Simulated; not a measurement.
**Si3N4 (P6_3/m): Cl_N, q = +2**

How does the lattice of Si3N4 (P6_3/m) respond to Cl_N at charge +2, and which states lie at the filling edge? The model is a cell of 126 host atoms with 1 N taken out and 1 Cl put in.

Calculated with an electronic-structure code; plane-wave PAW DFT, PBEsol; relaxation and single points of a defect supercell at fixed charge in a uniform background.

## Step 1: The starting structure

The cell holds 126 atoms: 54 Si, 71 N and 1 Cl. Cell: a = 13.206 Å, b = 13.206 Å, c = 8.731 Å, α = 90.0°, β = 90.0°, γ = 120.0°. It derives from Si3N4 (space group P6_3/m). Nearest the centre at fractional (0.576, 0.453, 0.583): Cl83 at 0.00 Å, Si101 at 1.74 Å, Si59 at 1.74 Å, Si56 at 1.74 Å, N62 at 2.78 Å, N123 at 2.82 Å, N81 at 2.82 Å, N116 at 2.82 Å. The cell carries charge +2.

Known beforehand: the electronic dielectric constant, (4.29, 4.29, 4.37), and the static one, (8.29, 8.29, 8.25), from a response run on this crystal (DFPT, PBEsol) at that run's own cell.

The cell's shortest repeat is 8.7 Å.

## Step 2: Relaxing the atoms, PBEsol

Each atom starts 0.05 Å or so off its site in a random direction: a symmetric start keeps its symmetry, and would miss off-centre moves and Jahn–Teller distortions. Forces are taken at one point at (¼, ¼, ¼). The cell holds 2 electrons fewer than the neutral one, with a uniform background that keeps it neutral on the whole.

Input file qp2.relax/input.yaml:

```yaml
crystal:
  lattice:
    - [11.43668588, 6.60297367, 0.0]
    - [-11.43668588, 6.60297367, 0.0]
    - [0.0, 0.0, 8.73076733]
  atoms:
    - { symbol: Si, position: [0.01950046, 0.80655545, 0.25] }
    - { symbol: Si, position: [0.3528338, 0.47322211, 0.25] }
    - { symbol: Si, position: [0.68616713, 0.13988878, 0.25] }
    - { symbol: Si, position: [0.21294502, 0.01950046, 0.08333333] }
    - { symbol: Si, position: [0.54627835, 0.68616713, 0.08333333] }
    - { symbol: Si, position: [0.87961168, 0.3528338, 0.08333333] }
    - { symbol: Si, position: [0.13988878, 0.45372165, 0.08333333] }
    - { symbol: Si, position: [0.47322211, 0.12038832, 0.08333333] }
    - { symbol: Si, position: [0.80655545, 0.78705498, 0.08333333] }
    - { symbol: Si, position: [0.19344455, 0.21294502, 0.25] }
    - { symbol: Si, position: [0.52677789, 0.87961168, 0.25] }
    - { symbol: Si, position: [0.86011122, 0.54627835, 0.25] }
    - { symbol: Si, position: [0.12038832, 0.6471662, 0.25] }
    - { symbol: Si, position: [0.45372165, 0.31383287, 0.25] }
    - { symbol: Si, position: [0.78705498, 0.98049954, 0.25] }
    - { symbol: Si, position: [0.31383287, 0.86011122, 0.08333333] }
    - { symbol: Si, position: [0.6471662, 0.52677789, 0.08333333] }
    - { symbol: Si, position: [0.98049954, 0.19344455, 0.08333333] }
    - { symbol: "N", position: [0.0, 0.66666667, 0.25] }
    - { symbol: "N", position: [0.33333333, 0.33333333, 0.25] }
    - { symbol: "N", position: [0.66666667, 0.0, 0.25] }
    - { symbol: "N", position: [0.0, 0.33333333, 0.08333333] }
    - { symbol: "N", position: [0.33333333, 0.0, 0.08333333] }
    - { symbol: "N", position: [0.66666667, 0.66666667, 0.08333333] }
    - { symbol: "N", position: [0.21345843, 0.45653274, 0.25] }
    - { symbol: "N", position: [0.54679176, 0.12319941, 0.25] }
    - { symbol: "N", position: [0.8801251, 0.78986608, 0.25] }
    - { symbol: "N", position: [0.09025902, 0.8801251, 0.08333333] }
    - { symbol: "N", position: [0.42359235, 0.54679176, 0.08333333] }
    - { symbol: "N", position: [0.75692569, 0.21345843, 0.08333333] }
    - { symbol: "N", position: [0.12319941, 0.57640765, 0.08333333] }
    - { symbol: "N", position: [0.45653274, 0.24307431, 0.08333333] }
    - { symbol: "N", position: [0.78986608, 0.90974098, 0.08333333] }
    - { symbol: "N", position: [0.21013392, 0.09025902, 0.25] }
    - { symbol: "N", position: [0.54346726, 0.75692569, 0.25] }
    - { symbol: "N", position: [0.87680059, 0.42359235, 0.25] }
    - { symbol: "N", position: [0.1198749, 0.21013392, 0.08333333] }
    - { symbol: "N", position: [0.45320824, 0.87680059, 0.08333333] }
    - { symbol: "N", position: [0.78654157, 0.54346726, 0.08333333] }
    - { symbol: "N", position: [0.24307431, 0.78654157, 0.25] }
    - { symbol: "N", position: [0.57640765, 0.45320824, 0.25] }
    - { symbol: "N", position: [0.90974098, 0.1198749, 0.25] }
    - { symbol: Si, position: [0.01950046, 0.80655545, 0.58333333] }
    - { symbol: Si, position: [0.3528338, 0.47322211, 0.58333333] }
    - { symbol: Si, position: [0.68616713, 0.13988878, 0.58333333] }
    - { symbol: Si, position: [0.21294502, 0.01950046, 0.41666667] }
    - { symbol: Si, position: [0.54627835, 0.68616713, 0.41666667] }
    - { symbol: Si, position: [0.87961168, 0.3528338, 0.41666667] }
    - { symbol: Si, position: [0.13988878, 0.45372165, 0.41666667] }
    - { symbol: Si, position: [0.47322211, 0.12038832, 0.41666667] }
    - { symbol: Si, position: [0.80655545, 0.78705498, 0.41666667] }
    - { symbol: Si, position: [0.19344455, 0.21294502, 0.58333333] }
    - { symbol: Si, position: [0.52677789, 0.87961168, 0.58333333] }
    - { symbol: Si, position: [0.86011122, 0.54627835, 0.58333333] }
    - { symbol: Si, position: [0.12038832, 0.6471662, 0.58333333] }
    - { symbol: Si, position: [0.45372165, 0.31383287, 0.58333333] }
    - { symbol: Si, position: [0.78705498, 0.98049954, 0.58333333] }
    - { symbol: Si, position: [0.31383287, 0.86011122, 0.41666667] }
    - { symbol: Si, position: [0.6471662, 0.52677789, 0.41666667] }
    - { symbol: Si, position: [0.98049954, 0.19344455, 0.41666667] }
    - { symbol: "N", position: [0.0, 0.66666667, 0.58333333] }
    - { symbol: "N", position: [0.33333333, 0.33333333, 0.58333333] }
    - { symbol: "N", position: [0.66666667, 0.0, 0.58333333] }
    - { symbol: "N", position: [0.0, 0.33333333, 0.41666667] }
    - { symbol: "N", position: [0.33333333, 0.0, 0.41666667] }
    - { symbol: "N", position: [0.66666667, 0.66666667, 0.41666667] }
    - { symbol: "N", position: [0.21345843, 0.45653274, 0.58333333] }
    - { symbol: "N", position: [0.54679176, 0.12319941, 0.58333333] }
    - { symbol: "N", position: [0.8801251, 0.78986608, 0.58333333] }
    - { symbol: "N", position: [0.09025902, 0.8801251, 0.41666667] }
    - { symbol: "N", position: [0.42359235, 0.54679176, 0.41666667] }
    - { symbol: "N", position: [0.75692569, 0.21345843, 0.41666667] }
    - { symbol: "N", position: [0.12319941, 0.57640765, 0.41666667] }
    - { symbol: "N", position: [0.45653274, 0.24307431, 0.41666667] }
    - { symbol: "N", position: [0.78986608, 0.90974098, 0.41666667] }
    - { symbol: "N", position: [0.21013392, 0.09025902, 0.58333333] }
    - { symbol: "N", position: [0.54346726, 0.75692569, 0.58333333] }
    - { symbol: "N", position: [0.87680059, 0.42359235, 0.58333333] }
    - { symbol: "N", position: [0.1198749, 0.21013392, 0.41666667] }
    - { symbol: "N", position: [0.45320824, 0.87680059, 0.41666667] }
    - { symbol: "N", position: [0.78654157, 0.54346726, 0.41666667] }
    - { symbol: "N", position: [0.24307431, 0.78654157, 0.58333333] }
    - { symbol: Cl, position: [0.57640765, 0.45320824, 0.58333333] }
    - { symbol: "N", position: [0.90974098, 0.1198749, 0.58333333] }
    - { symbol: Si, position: [0.01950046, 0.80655545, 0.91666667] }
    - { symbol: Si, position: [0.3528338, 0.47322211, 0.91666667] }
    - { symbol: Si, position: [0.68616713, 0.13988878, 0.91666667] }
    - { symbol: Si, position: [0.21294502, 0.01950046, 0.75] }
    - { symbol: Si, position: [0.54627835, 0.68616713, 0.75] }
    - { symbol: Si, position: [0.87961168, 0.3528338, 0.75] }
    - { symbol: Si, position: [0.13988878, 0.45372165, 0.75] }
    - { symbol: Si, position: [0.47322211, 0.12038832, 0.75] }
    - { symbol: Si, position: [0.80655545, 0.78705498, 0.75] }
    - { symbol: Si, position: [0.19344455, 0.21294502, 0.91666667] }
    - { symbol: Si, position: [0.52677789, 0.87961168, 0.91666667] }
    - { symbol: Si, position: [0.86011122, 0.54627835, 0.91666667] }
    - { symbol: Si, position: [0.12038832, 0.6471662, 0.91666667] }
    - { symbol: Si, position: [0.45372165, 0.31383287, 0.91666667] }
    - { symbol: Si, position: [0.78705498, 0.98049954, 0.91666667] }
    - { symbol: Si, position: [0.31383287, 0.86011122, 0.75] }
    - { symbol: Si, position: [0.6471662, 0.52677789, 0.75] }
    - { symbol: Si, position: [0.98049954, 0.19344455, 0.75] }
    - { symbol: "N", position: [0.0, 0.66666667, 0.91666667] }
    - { symbol: "N", position: [0.33333333, 0.33333333, 0.91666667] }
    - { symbol: "N", position: [0.66666667, 0.0, 0.91666667] }
    - { symbol: "N", position: [0.0, 0.33333333, 0.75] }
    - { symbol: "N", position: [0.33333333, 0.0, 0.75] }
    - { symbol: "N", position: [0.66666667, 0.66666667, 0.75] }
    - { symbol: "N", position: [0.21345843, 0.45653274, 0.91666667] }
    - { symbol: "N", position: [0.54679176, 0.12319941, 0.91666667] }
    - { symbol: "N", position: [0.8801251, 0.78986608, 0.91666667] }
    - { symbol: "N", position: [0.09025902, 0.8801251, 0.75] }
    - { symbol: "N", position: [0.42359235, 0.54679176, 0.75] }
    - { symbol: "N", position: [0.75692569, 0.21345843, 0.75] }
    - { symbol: "N", position: [0.12319941, 0.57640765, 0.75] }
    - { symbol: "N", position: [0.45653274, 0.24307431, 0.75] }
    - { symbol: "N", position: [0.78986608, 0.90974098, 0.75] }
    - { symbol: "N", position: [0.21013392, 0.09025902, 0.91666667] }
    - { symbol: "N", position: [0.54346726, 0.75692569, 0.91666667] }
    - { symbol: "N", position: [0.87680059, 0.42359235, 0.91666667] }
    - { symbol: "N", position: [0.1198749, 0.21013392, 0.75] }
    - { symbol: "N", position: [0.45320824, 0.87680059, 0.75] }
    - { symbol: "N", position: [0.78654157, 0.54346726, 0.75] }
    - { symbol: "N", position: [0.24307431, 0.78654157, 0.91666667] }
    - { symbol: "N", position: [0.57640765, 0.45320824, 0.91666667] }
    - { symbol: "N", position: [0.90974098, 0.1198749, 0.91666667] }
  host:
    repeats: [1, 1, 3]
    atoms:
      - { symbol: Si, position: [0.01950046, 0.80655545, 0.75] }
      - { symbol: Si, position: [0.3528338, 0.47322211, 0.75] }
      # ... 40 more atoms of the perfect host
total_charge: 2
basis:
  ecutwfc: 420
  xc_grid: 2
hamiltonian:
  xc: pbesol
  pseudopotentials: { kind: paw, paw: { folder: soft_1 }, xc_functional: pbe }
kpoints:
  mp_grid: { grid: [1, 1, 1], shift: [0.25, 0.25, 0.25] }
scf:
  occupations: { method: fixed }
  max_iter: 60
output:
  forces: true
  charged_corrections:
    epsilon: [4.29, 4.29, 4.37]
    static_epsilon: [8.29, 8.29, 8.25]
    defect_position: [0.576408, 0.453208, 0.583333]
relax:
  f_tol: 0.02
  max_steps: 80
  random_displacement: { amplitude: 0.05, seed: 2181 }
checkpoint:
  write: "../qp2.relax.run"
  compress: false
  write_wavefunctions: true
  write_every: 100000
```

The run is started by

```
$ dft run input.yaml --threads 4 --pin off --max-ram 15073MiB --backend cpu --events-out ev --progress --plain --runs-dir out
```

Numbers of over 12 decimals in the logs are rounded to 6 here.

What it wrote:

```text
[... repeated set-up lines and file paths are left out, and long positions are rounded to six places ...]
Engine: dft, x86_64-unknown-linux-gnu
Pseudopotentials: kind: paw
Pseudopotential: Si, paw, valence charge 4, recommended cutoff 420 eV (normal), soft_1/Si.paw
Pseudopotential: N, paw, valence charge 5, recommended cutoff 420 eV (normal), soft_1/N.paw
Pseudopotential: Cl, paw, valence charge 7, recommended cutoff 420 eV (normal), soft_1/Cl.paw
Functional definition: PBEsol
  exchange = pbesol_x
  correlation = pbesol_c
Crystal: 126 atoms, lattice volume = 1318.628 Å³
Basis set: ecut = 420 eV, 25805 PW (Γ), exchange–correlation on 180×180×120 points (8 copies of the dense FFT grid, shifted against one another)
Bands: 414, of which v1, the nominal top of the filled ones, is band 288 counted from 1 (287 counted from 0)
Symmetry: 1 space group operations
k-points: 1
Non-local potential: Si, projectors of the file, l = 0: 2, l = 1: 2, l = 2: 1
Non-local potential: N, projectors of the file, l = 0: 2, l = 1: 2, l = 2: 1
Non-local potential: Cl, projectors of the file, l = 0: 2, l = 1: 2, l = 2: 1
PAW form: soft (Blöchl's): semilocal exchange-correlation on the pseudo side does not see the compensation charge
PAW frozen core: Si, regenerated for the run's functional, and the local potential with it (the file was generated under x = pbe(κ = 0.804, μ = 0.219515), c = pbe(β = 0.066725))
PAW frozen core: N, regenerated for the run's functional, and the local potential with it (the file was generated under x = pbe(κ = 0.804, μ = 0.219515), c = pbe(β = 0.066725))
PAW frozen core: Cl, regenerated for the run's functional, and the local potential with it (the file was generated under x = pbe(κ = 0.804, μ = 0.219515), c = pbe(β = 0.066725))
PAW one-centre angular grid: Si, 110 points (default); XC on 64 Gauss nodes
PAW one-centre angular grid: N, 110 points (default); XC on 64 Gauss nodes
PAW one-centre angular grid: Cl, 110 points (default); XC on 64 Gauss nodes
Initial density: superposition of atomic densities (chi_scale 0.1, normalization cell, long waves kept (reshape's long-wave potential 0.09 eV rms))
Initial wavefunctions: pseudopotential atomic-orbital guess
Functional: x = pbesol(κ = 0.804, μ = 0.123457), c = pbesol(β = 0.046)
SCF iter   1: F=—  HF=-61754.045942 eV  |F-HF|=—  |Δ(HF+E_count)|=         —  Δρ=1.53e-1  dr2=3.42e2  ethr=3.10e-3  ⟨swp⟩=8.0  Hψ=1648  notcnv=0  defer=123
preconditioner: auto → Resta (q_TF=auto, 2.377 Å⁻¹)  ε∞=3.5  [insulator: Δε(μ)=5.632 eV  Ē_g=15.413 eV  n_scr=282 (ndim 8)  ℏωp=24.5 eV  f_vac=0.009  ε∞_Penn≈3.5]
SCF iter   2: F=—  HF=-61650.899549 eV  |F-HF|=—  |Δ(HF+E_count)|=    1.03e2  Δρ=4.94e-2  dr2=2.01e1  ethr=3.10e-3  ⟨swp⟩=5.0  Hψ=942  notcnv=0  defer=123
SCF iter   3: F=—  HF=-61646.900291 eV  |F-HF|=—  |Δ(HF+E_count)|=    4.00e0  Δρ=2.43e-2  dr2=4.45e0  ethr=3.10e-3  ⟨swp⟩=3.0  Hψ=426  notcnv=0  defer=124
SCF iter   4: F=—  HF=-61646.186479 eV  |F-HF|=—  |Δ(HF+E_count)|=   7.14e-1  Δρ=2.58e-3  dr2=1.17e-1  ethr=7.73e-4  ⟨swp⟩=2.0  Hψ=583  notcnv=0  defer=124
SCF iter   5: F=—  HF=-61646.212807 eV  |F-HF|=—  |Δ(HF+E_count)|=   2.63e-2  Δρ=1.29e-3  dr2=3.27e-2  ethr=2.02e-5  ⟨swp⟩=4.0  Hψ=586  notcnv=0  defer=124
SCF iter   6: F=—  HF=-61646.225415 eV  |F-HF|=—  |Δ(HF+E_count)|=   1.26e-2  Δρ=7.16e-4  dr2=8.69e-3  ethr=5.68e-6  ⟨swp⟩=3.0  Hψ=584  notcnv=0  defer=124
SCF iter   7: F=—  HF=-61646.226642 eV  |F-HF|=—  |Δ(HF+E_count)|=   1.23e-3  Δρ=2.04e-4  dr2=1.16e-3  ethr=1.51e-6  ⟨swp⟩=2.0  Hψ=630  notcnv=0  defer=124
SCF iter   8: F=—  HF=-61646.227456 eV  |F-HF|=—  |Δ(HF+E_count)|=   8.14e-4  Δρ=8.68e-5  dr2=1.41e-4  ethr=2.01e-7  ⟨swp⟩=2.0  Hψ=564  notcnv=0  defer=124
SCF iter   9: F=—  HF=-61646.227608 eV  |F-HF|=—  |Δ(HF+E_count)|=   1.52e-4  Δρ=3.14e-5  dr2=3.43e-5  ethr=2.45e-8  ⟨swp⟩=2.0  Hψ=580  notcnv=0  defer=124
SCF iter  10: F=-61646.227614 eV  HF=-61646.227613 eV  |F-HF|=5.26e-7  |Δ(HF+E_count)|=   4.67e-6  Δρ=1.31e-5  dr2=2.51e-6  ethr=1.74e-9  ⟨swp⟩=4.0  Hψ=1282  notcnv=0
SCF 1 converged in 10 iterations: F = -61646.227614 eV  dr2 = 2.51e-6
  greatest PAW one-centre occupation: 0.927 electrons in one spin orbital (limit 2), on the Cl atom at site 82 (counted from 0), in its partial waves of l = 0
relax step   1: F+E_penalty+E_count = -61646.22761362 eV  Δ(F+E_penalty+E_count) = +0.000e0 eV  max|allowed force component| = 1.891e1 eV/Å  Δτ_max = 0.0000 Å  (10 SCF iters, dr2 threshold 1.00e-5 eV, accepted)
[...]
relax step   2: F+E_penalty+E_count = -61656.32547822 eV  Δ(F+E_penalty+E_count) = -1.010e1 eV  max|allowed force component| = 7.514e0 eV/Å  Δτ_max = 0.1949 Å  (6 SCF iters, dr2 threshold 1.00e-4 eV, accepted)
relax step   3: F+E_penalty+E_count = -61660.56551063 eV  Δ(F+E_penalty+E_count) = -4.240e0 eV  max|allowed force component| = 2.789e0 eV/Å  Δτ_max = 0.1988 Å  (6 SCF iters, dr2 threshold 1.00e-4 eV, accepted)
relax step   4: F+E_penalty+E_count = -61661.28726098 eV  Δ(F+E_penalty+E_count) = -7.218e-1 eV  max|allowed force component| = 1.694e0 eV/Å  Δτ_max = 0.2000 Å  (5 SCF iters, dr2 threshold 1.00e-4 eV, accepted)
relax step   5: F+E_penalty+E_count = -61661.69538016 eV  Δ(F+E_penalty+E_count) = -4.081e-1 eV  max|allowed force component| = 1.355e0 eV/Å  Δτ_max = 0.2000 Å  (5 SCF iters, dr2 threshold 1.00e-4 eV, accepted)
relax step   6: F+E_penalty+E_count = -61661.85420609 eV  Δ(F+E_penalty+E_count) = -1.588e-1 eV  max|allowed force component| = 1.583e0 eV/Å  Δτ_max = 0.1970 Å  (5 SCF iters, dr2 threshold 1.00e-4 eV, accepted)
relax step   7: F+E_penalty+E_count = -61661.92696198 eV  Δ(F+E_penalty+E_count) = -7.276e-2 eV  max|allowed force component| = 4.423e-1 eV/Å  Δτ_max = 0.2000 Å  (5 SCF iters, dr2 threshold 1.00e-4 eV, accepted)
relax step   8: F+E_penalty+E_count = -61661.89658280 eV  Δ(F+E_penalty+E_count) = +3.038e-2 eV  max|allowed force component| = 8.955e-1 eV/Å  Δτ_max = 0.1203 Å  (6 SCF iters, dr2 threshold 1.53e-5 eV, rejected (line search))
relax step   9: F+E_penalty+E_count = -61661.97363543 eV  Δ(F+E_penalty+E_count) = -4.667e-2 eV  max|allowed force component| = 1.183e-1 eV/Å  Δτ_max = 0.0586 Å  (8 SCF iters, accepted)
relax step  10: F+E_penalty+E_count = -61661.97771458 eV  Δ(F+E_penalty+E_count) = -4.079e-3 eV  max|allowed force component| = 8.336e-2 eV/Å  Δτ_max = 0.0771 Å  (6 SCF iters, dr2 threshold 1.00e-6 eV, accepted)
relax step  11: F+E_penalty+E_count = -61661.97972189 eV  Δ(F+E_penalty+E_count) = -2.007e-3 eV  max|allowed force component| = 2.888e-2 eV/Å  Δτ_max = 0.0265 Å  (6 SCF iters, dr2 threshold 4.97e-7 eV, accepted)
[...]
relax step  12: F+E_penalty+E_count = -61661.97982800 eV  Δ(F+E_penalty+E_count) = -1.061e-4 eV  max|allowed force component| = 4.123e-3 eV/Å  Δτ_max = 0.0022 Å  (5 SCF iters, accepted)
NSCF: frozen V_eff on 1 k-points
the band table was solved once a step of the walk had ended and its energy, with any forces and stress, was formed, with the checks that follow a solve (2120 applications of the Hamiltonian). They found nothing against the state; [...]
SCF converged after 5 iterations
Free energy (F): -61661.979828 eV
Harris-Foulkes:  -61661.979828 eV  (|F-HF|=2.82e-9)
Internal energy: -61661.979828 eV  (E = F + TS)
E sigma→0 (E₀):  -61661.979828 eV
Fermi energy:    8.021987 eV
--- Per-component energies (eV) ---
  E_band       = 502.798285
  E_kinetic    = 11958.596236
  E_local      = -18234.788713  (includes V_loc(G=0)·N_el)
  E_nonlocal   = 3665.866724
  E_hartree    = 6423.674393
  E_xc         = -7407.298965
  E_vxc        = -8154.412432  (∫ρ·V_xc dr)
  E_paw        = -36312.376629  (= ΣΔE_a)
  E_vpaw       = -1579.879217  (= ΣTr[D̂ρ^β])
  E_aug_tail   = 0.063875  (compensation charges beyond the density's cutoff)
  E_ewald      = -21759.494475
  E_core_change = 3.777726  (= ΣΔE_core)
  E_smearing   = -0.000000  (= −TS)
  E_closure    = -0.000000  (closes the sum)
  E_deformation_potential = 32.723109  (in the stress; not in F)
  Σ components = -61661.979828   (vs F -61661.979828, Δ=0.00e0)
--- Forces (eV/Å), atoms counted from 1 ---
  atom   1  Si     0.00038503     0.00046907    -0.00029695
  atom   2  Si    -0.00047202     0.00005988    -0.00023409
  [... 53 atoms left out ...]
  atom  56  Si    -0.00371664     0.00222353    -0.00005934
  [... 2 atoms left out ...]
  atom  59  Si     0.00001738    -0.00016716    -0.00121227
  [... 2 atoms left out ...]
  atom  62  N      0.00146453    -0.00007029    -0.00009939
  [... 11 atoms left out ...]
  atom  74  N     -0.00050474    -0.00054992     0.00228322
  [... 6 atoms left out ...]
  atom  81  N      0.00027185     0.00045725    -0.00047854
  [... 1 atom left out ...]
  atom  83  Cl    -0.00074935    -0.00412246    -0.00053059
  [... 17 atoms left out ...]
  atom 101  Si     0.00016993     0.00005430     0.00101373
  [... 6 atoms left out ...]
  atom 108  N     -0.00006881    -0.00072312     0.00017368
  [... 7 atoms left out ...]
  atom 116  N     -0.00086513     0.00044259    -0.00313793
  [... 6 atoms left out ...]
  atom 123  N      0.00038567     0.00051648     0.00102285
  [... 3 atoms left out ...]
  max |Σ_I F_I| component: 8.17e-6 eV/Å
--- Charged-cell corrections in eV (Makov–Payne, q = +2.000 e, ε = [8.290, 8.290, 8.250]) ---
  F (periodic)     = -61661.979828  (uncorrected; the corrections below are reported, never added to it)
  E_corr1          = +0.873158  (monopole, q²α_M/2ε̄L, of the cell on which ε is isotropic)
  F Makov-Payne    = -61661.106670  (F + E_corr1; no measured alignment; for a localised charge, not one spread in a band: unchecked)
  no potential alignment in this run, which stands beside a crystal: run the host's input off dft write-host-input, and read the two finished runs by dft place-levels (neither reads a slab, a wire or a sheet, whose cell leaves a vacuum)
--- Band table (eV) ---
  k-point 0: bands = ["-10.2774", "-9.9189", "-9.5091", "-9.4985", [... 406 left out ...] "17.1618", "17.1896", "17.2160", "17.2445"]
--- Relaxed structure (12 steps of the walk, 11 accepted, 0 SCFs on fresh bases) ---
  F+E_penalty+E_count = -61661.97982800 eV   max|allowed force component| = 4.123e-3 eV/Å
  atoms:
    - { symbol: Si, position: [0.021457, 0.809486, 0.250167] }
    - { symbol: Si, position: [0.352874, 0.472976, 0.250406] }
    [... 53 atoms left out ...]
    - { symbol: Si, position: [0.381484, 0.240411, 0.583662] }
    [... 2 atoms left out ...]
    - { symbol: Si, position: [0.661715, 0.541636, 0.392728] }
    [... 2 atoms left out ...]
    - { symbol: N, position: [0.322241, 0.328195, 0.583688] }
    [... 11 atoms left out ...]
    - { symbol: N, position: [0.445948, 0.232693, 0.415365] }
    [... 6 atoms left out ...]
    - { symbol: N, position: [0.793115, 0.549610, 0.414416] }
    [... 1 atom left out ...]
    - { symbol: Cl, position: [0.576597, 0.432526, 0.583666] }
    [... 17 atoms left out ...]
    - { symbol: Si, position: [0.661720, 0.541645, 0.774583] }
    [... 6 atoms left out ...]
    - { symbol: N, position: [0.669220, 0.671393, 0.749846] }
    [... 7 atoms left out ...]
    - { symbol: N, position: [0.445925, 0.232676, 0.751966] }
    [... 6 atoms left out ...]
    - { symbol: N, position: [0.793122, 0.549624, 0.752902] }
    [... 3 atoms left out ...]
```

Elapsed: 3.1 min, on 4 threads of Intel Xeon Platinum 8124M at 3.00GHz (Skylake/Cascade Lake), shared host; peak memory 3.1 GiB; 12 min of CPU time.

[end of part 1 of 2]

[Logs are printed without paths, hosts, clocks, repeated set-up lines and the standing remarks that a program may print on its own settings, such as how far it seeks lower states.]

[Hosts, paths, dates, database ids (printed as entryN), source tags and the programs' standing remarks are cut or masked in the printed files.]

[A defect's name tells the site on which it was built; relaxed atoms can leave that site.]

[For some hosts the program warned that the k-mesh of the response run may be too coarse for force constants and the static dielectric constant; such warnings are not shown here.]
